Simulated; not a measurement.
# TiS2: what the settings do to the optical spectrum, part 2 of 2

Settings are changed, step by step, from a base run on TiS2.

DFT, PBE, plane-wave PAW, default files, scalar-relativistic, independent-particle optical response without local fields.

So far. Step 4 (Open boundary along the normal): The strongest peak stays at 1.60 eV, at 1.5 times the base run's time. Step 5 (Functional PBEsol): The strongest peak goes from 1.60 to 1.57 eV, at about the same cost.

## Step 7: Biaxial strain, x -2.0 %, y -2.0 %

Deforming the cell changes overlaps and with them gaps and oscillator strengths.

Contents of input.yaml:

```yaml
crystal:
  lattice:
    - [3.344573348, 2.8e-09, 0.0]
    - [-1.6722866764, 2.8964854827, 0.0]
    - [0.0, 0.0, 17.84]
  atoms:
    - { symbol: Ti, position: [0.0, 0.0, 0.5000224944] }
    - { symbol: S, position: [0.6666666667, 0.3333333333, 0.5796752095] }
    - { symbol: S, position: [0.3333333333, 0.6666666667, 0.4203247905] }
kpoints:
  mp_grid: { grid: [12, 12, 1] }
scf:
  occupations: { method: fermi_dirac, width: 0.1 }
hamiltonian:
  xc: pbe
  pseudopotentials: { kind: paw }
output:
  optics:
    e_range: [0, 10]
    de: 0.05
    sigma: 0.1
    drude_damping: 0.1
    nscf_kmesh: { grid: [21, 21, 1] }
    bands: { spectra_wanted_up_to: 10 }
```

Launch:

```console
dft run input.yaml --threads 4 --pin off --max-ram 8192MiB --backend cpu --events-out ev --progress --plain --runs-dir out
```

Numbers of over 12 decimals in the logs are rounded to 6 here.

Log:

```text
[...]
Crystal: 3 atoms, lattice volume = 172.825 Å³
Basis set: ecut = 420 eV, 3383 PW (Γ)
Bands: 16, of which v1, the nominal top of the filled ones, is band 12 counted from 1 (11 counted from 0)
[...]
k-points: 19 of 144 (time reversal used)
[...]
SCF 1 converged in 10 iterations: F = -4307.665463 eV  dr2 = 7.94e-13
[...]
SCF converged after 10 iterations
Free energy (F): -4307.665463 eV
[...]
Fermi energy:    -1.319951 eV
[...]
(head of the table of spectra)
# intraband_term = drude
# n_periodic_directions = 2
[...]
# eps1_interband_at_0_completed(xx yy zz) = 17.377243 17.377243 3.504754
# k_sum = mesh_cells
# eps2_relative_error = 0.0006
# drude_weight_relative_error = 0.0062
# eps1_interband_at_0_relative_error = 0.0037
# f_sum_interband_n_eff(xx yy zz) = 16.576210 16.576210 16.743769
# f_sum_interband_n_eff_momentum_only(xx yy zz) = 17.870279 17.870279 18.141835
# fermi_ev = -1.313135
# fermi_mp_grid = 21 21 1
# fermi_mp_shift = 0 0 0
# occupation_method = fermi_dirac
# smearing_width_ev = 1e-1
# drude_damping_ev = 1e-1
[...]
# drude_plasma_energy_ev(xx yy zz) = 1.234172 1.234172 0.000000
# f_sum_intraband_n_eff(xx yy zz) = 0.190917 0.190917 0.000000
# f_sum_n_eff(xx yy zz) = 16.767127 16.767127 16.743769 of n_electrons = 24.000000
```

Elapsed: 26 s, on 4 threads of Arm Neoverse V2, shared host; peak memory 1.5 GiB.

Numbers from this step:

```
strongest absorbance peak : 1.545 eV
peak absorbance           : 18.93 %
spectra valid up to       : 15.80 eV
electrons in the f-sum    : 16.77
```

The atoms keep their fractional positions in the strained cell; they aren't relaxed. Bands touch or overlap by little at this level, so the carriers are few and their weight hangs on smearing, mesh and functional.

The absorbance of the free sheet has structure finer than the step of the table below, so its rows give means over 0.25 eV, whole bins alone (the curve runs from 0.3 to 10 eV). Peaks (eV: height): base run 1.600: 18.3, 3.850: 16.7, 6.700: 6.01, 7.900: 7.89; biaxial strain, x -2.0 %, y -2.0 % 1.550: 18.9, 4.100: 18.8, 8.300: 10.1.

The runs together. Absorbance of the free sheet against photon energy; means over each step:

```csv
photon energy (eV),base run (%),"biaxial strain, x -2.0 %, y -2.0 % (%)"
0.50,1.29,1.24
0.75,2.35,2.01
1.00,3.59,3.56
1.25,5.15,6.33
1.50,13.6,16.3
1.75,12.3,10.6
2.00,6.04,5.53
2.25,3.99,3.79
2.50,2.97,3.07
2.75,3.43,2.80
3.00,6.03,5.55
3.25,6.60,6.09
3.50,7.41,6.40
3.75,12.7,7.82
4.00,14.9,14.3
4.25,13.6,15.4
4.50,12.4,13.1
4.75,12.2,12.2
5.00,12.1,12.5
5.25,9.96,12.9
5.50,8.93,10.3
5.75,8.21,8.41
6.00,5.77,8.31
6.25,4.14,6.47
6.50,4.65,3.98
6.75,4.71,4.31
7.00,2.39,5.20
7.25,2.05,3.00
7.50,2.34,2.04
7.75,5.24,2.12
8.00,6.90,4.41
8.25,4.95,8.92
8.50,5.43,6.88
8.75,5.54,5.64
9.00,9.54,8.21
9.25,9.95,10.0
9.50,10.1,9.84
9.75,11.3,10.5
```

The strongest peak goes from 1.60 to 1.55 eV, at about the same cost.

## Step 8: Functional LDA

Against step 3, at the same geometry, the functional changes.

This step: DFT, LDA, plane-wave PAW, default files, scalar-relativistic, independent-particle optical response without local fields.

Edit input.yaml of step 7 so:

```diff
@@ -2,4 +2,4 @@
   lattice:
-    - [3.344573348, 2.8e-09, 0.0]
-    - [-1.6722866764, 2.8964854827, 0.0]
+    - [3.4128299469, 2.9e-09, 0.0]
+    - [-1.7064149759, 2.9555974314, 0.0]
     - [0.0, 0.0, 17.84]
@@ -14,3 +14,3 @@
 hamiltonian:
-  xc: pbe
+  xc: lda
   pseudopotentials: { kind: paw }
```

Total energies of two functionals don't compare.

Log:

```text
[...]
Crystal: 3 atoms, lattice volume = 179.951 Å³
Basis set: ecut = 420 eV, 3551 PW (Γ)
Bands: 16, of which v1, the nominal top of the filled ones, is band 12 counted from 1 (11 counted from 0)
[...]
k-points: 19 of 144 (time reversal used)
[...]
SCF 1 converged in 11 iterations: F = -4193.244385 eV  dr2 = 1.66e-12
[...]
SCF converged after 11 iterations
Free energy (F): -4193.244385 eV
[...]
Fermi energy:    -1.788370 eV
[...]
(head of the table of spectra)
# intraband_term = drude
# n_periodic_directions = 2
[...]
# eps1_interband_at_0_completed(xx yy zz) = 17.375263 17.375263 3.535927
# k_sum = mesh_cells
# eps2_relative_error = 0.0006
# drude_weight_relative_error = 0.0065
# eps1_interband_at_0_relative_error = 0.0037
# f_sum_interband_n_eff(xx yy zz) = 16.526223 16.526223 16.661062
# f_sum_interband_n_eff_momentum_only(xx yy zz) = 17.918556 17.918556 18.160401
# fermi_ev = -1.788293
# fermi_mp_grid = 21 21 1
# fermi_mp_shift = 0 0 0
# occupation_method = fermi_dirac
# smearing_width_ev = 1e-1
# drude_damping_ev = 1e-1
[...]
# drude_plasma_energy_ev(xx yy zz) = 1.112471 1.112471 0.000000
# f_sum_intraband_n_eff(xx yy zz) = 0.161517 0.161517 0.000000
# f_sum_n_eff(xx yy zz) = 16.687740 16.687740 16.661062 of n_electrons = 24.000000
```

It took 27 s on 4 threads; peak memory 1.5 GiB.

Numbers from this step:

- strongest absorbance peak: 1.522 eV
- peak absorbance: 18.41 %
- spectra valid up to: 15.69 eV
- electrons in the f-sum: 16.69

Bands touch or overlap by little at this level, so the carriers are few and their weight hangs on smearing, mesh and functional.

The absorbance of the free sheet has structure finer than the step of the table below, so its rows give means over 0.5 eV, whole bins alone (the curve runs from 0.3 to 10 eV). Peaks (eV: height): base run 1.60: 18.3, 3.85: 16.7, 6.70: 6.01, 7.90: 7.89; functional LDA 1.50: 18.2, 3.85: 16.2, 6.70: 6.02, 7.90: 9.93.

The runs together. Absorbance of the free sheet against photon energy; means over each step:

```csv
photon energy (eV),base run (%),functional LDA (%)
1.0,3.60,3.92
1.5,12.0,13.0
2.0,6.47,5.54
2.5,3.07,3.13
3.0,5.57,6.30
3.5,7.94,8.34
4.0,14.8,14.5
4.5,12.6,12.6
5.0,11.7,11.4
5.5,8.92,9.05
6.0,5.88,5.80
6.5,4.82,4.90
7.0,2.65,2.73
7.5,2.65,2.88
8.0,6.35,7.29
8.5,5.25,5.70
9.0,8.74,9.72
9.5,10.2,10.6
```

The strongest peak goes from 1.60 to 1.52 eV, at about the same cost.

## Step 9: Runs side by side

Missteps, static runs and runs along another axis are left out of this table.

Times are for 4 threads of Arm Neoverse V2, shared host. The series side by side:

```csv
no.,run,strongest absorbance peak (eV),time,memory (GiB)
1,spectrum,1.599,26 s,1.5
2,open boundary along the normal,1.599,39 s,1.6
3,functional PBEsol,1.566,26 s,1.5
4,"biaxial strain, x -2.0 %, y -2.0 %",1.545,26 s,1.5
5,functional LDA,1.522,27 s,1.5
```

## Step 10: What came out

```
strongest absorbance peak : 1.60 eV
peak absorbance           : 18.3 %
```

In words: In the base run the highest peak of the absorbance, the carriers’ rise at the lowest energies apart, is 18.3 % of normally incident light, at 1.60 eV (E ∥ x, up to 10 eV). The carriers' damping of 0.1 eV is typed, not computed; it shapes the response at the lowest energies. The run has no spin polarisation; magnetic order or correlation, untested here, could change the spectrum. In the base run the cell is 17.8 Å high, and the in-plane polarisability is (ε − 1) times that height over 4π; a run in another cell uses its own height. The gap is so small that the smearing puts carriers across it; at a true gap they would be absent, and excitons are missing too. The Fermi-Dirac width of 0.1 eV acts as an electron temperature of 1200 K in the carriers' term.

[Logs are printed without paths, hosts, clocks, repeated set-up lines and the standing remarks that a program may print on its own settings, such as how far it seeks lower states.]

[Hosts, paths, dates, database ids (printed as entryN), source tags and the programs' standing remarks are cut or masked in the printed files.]
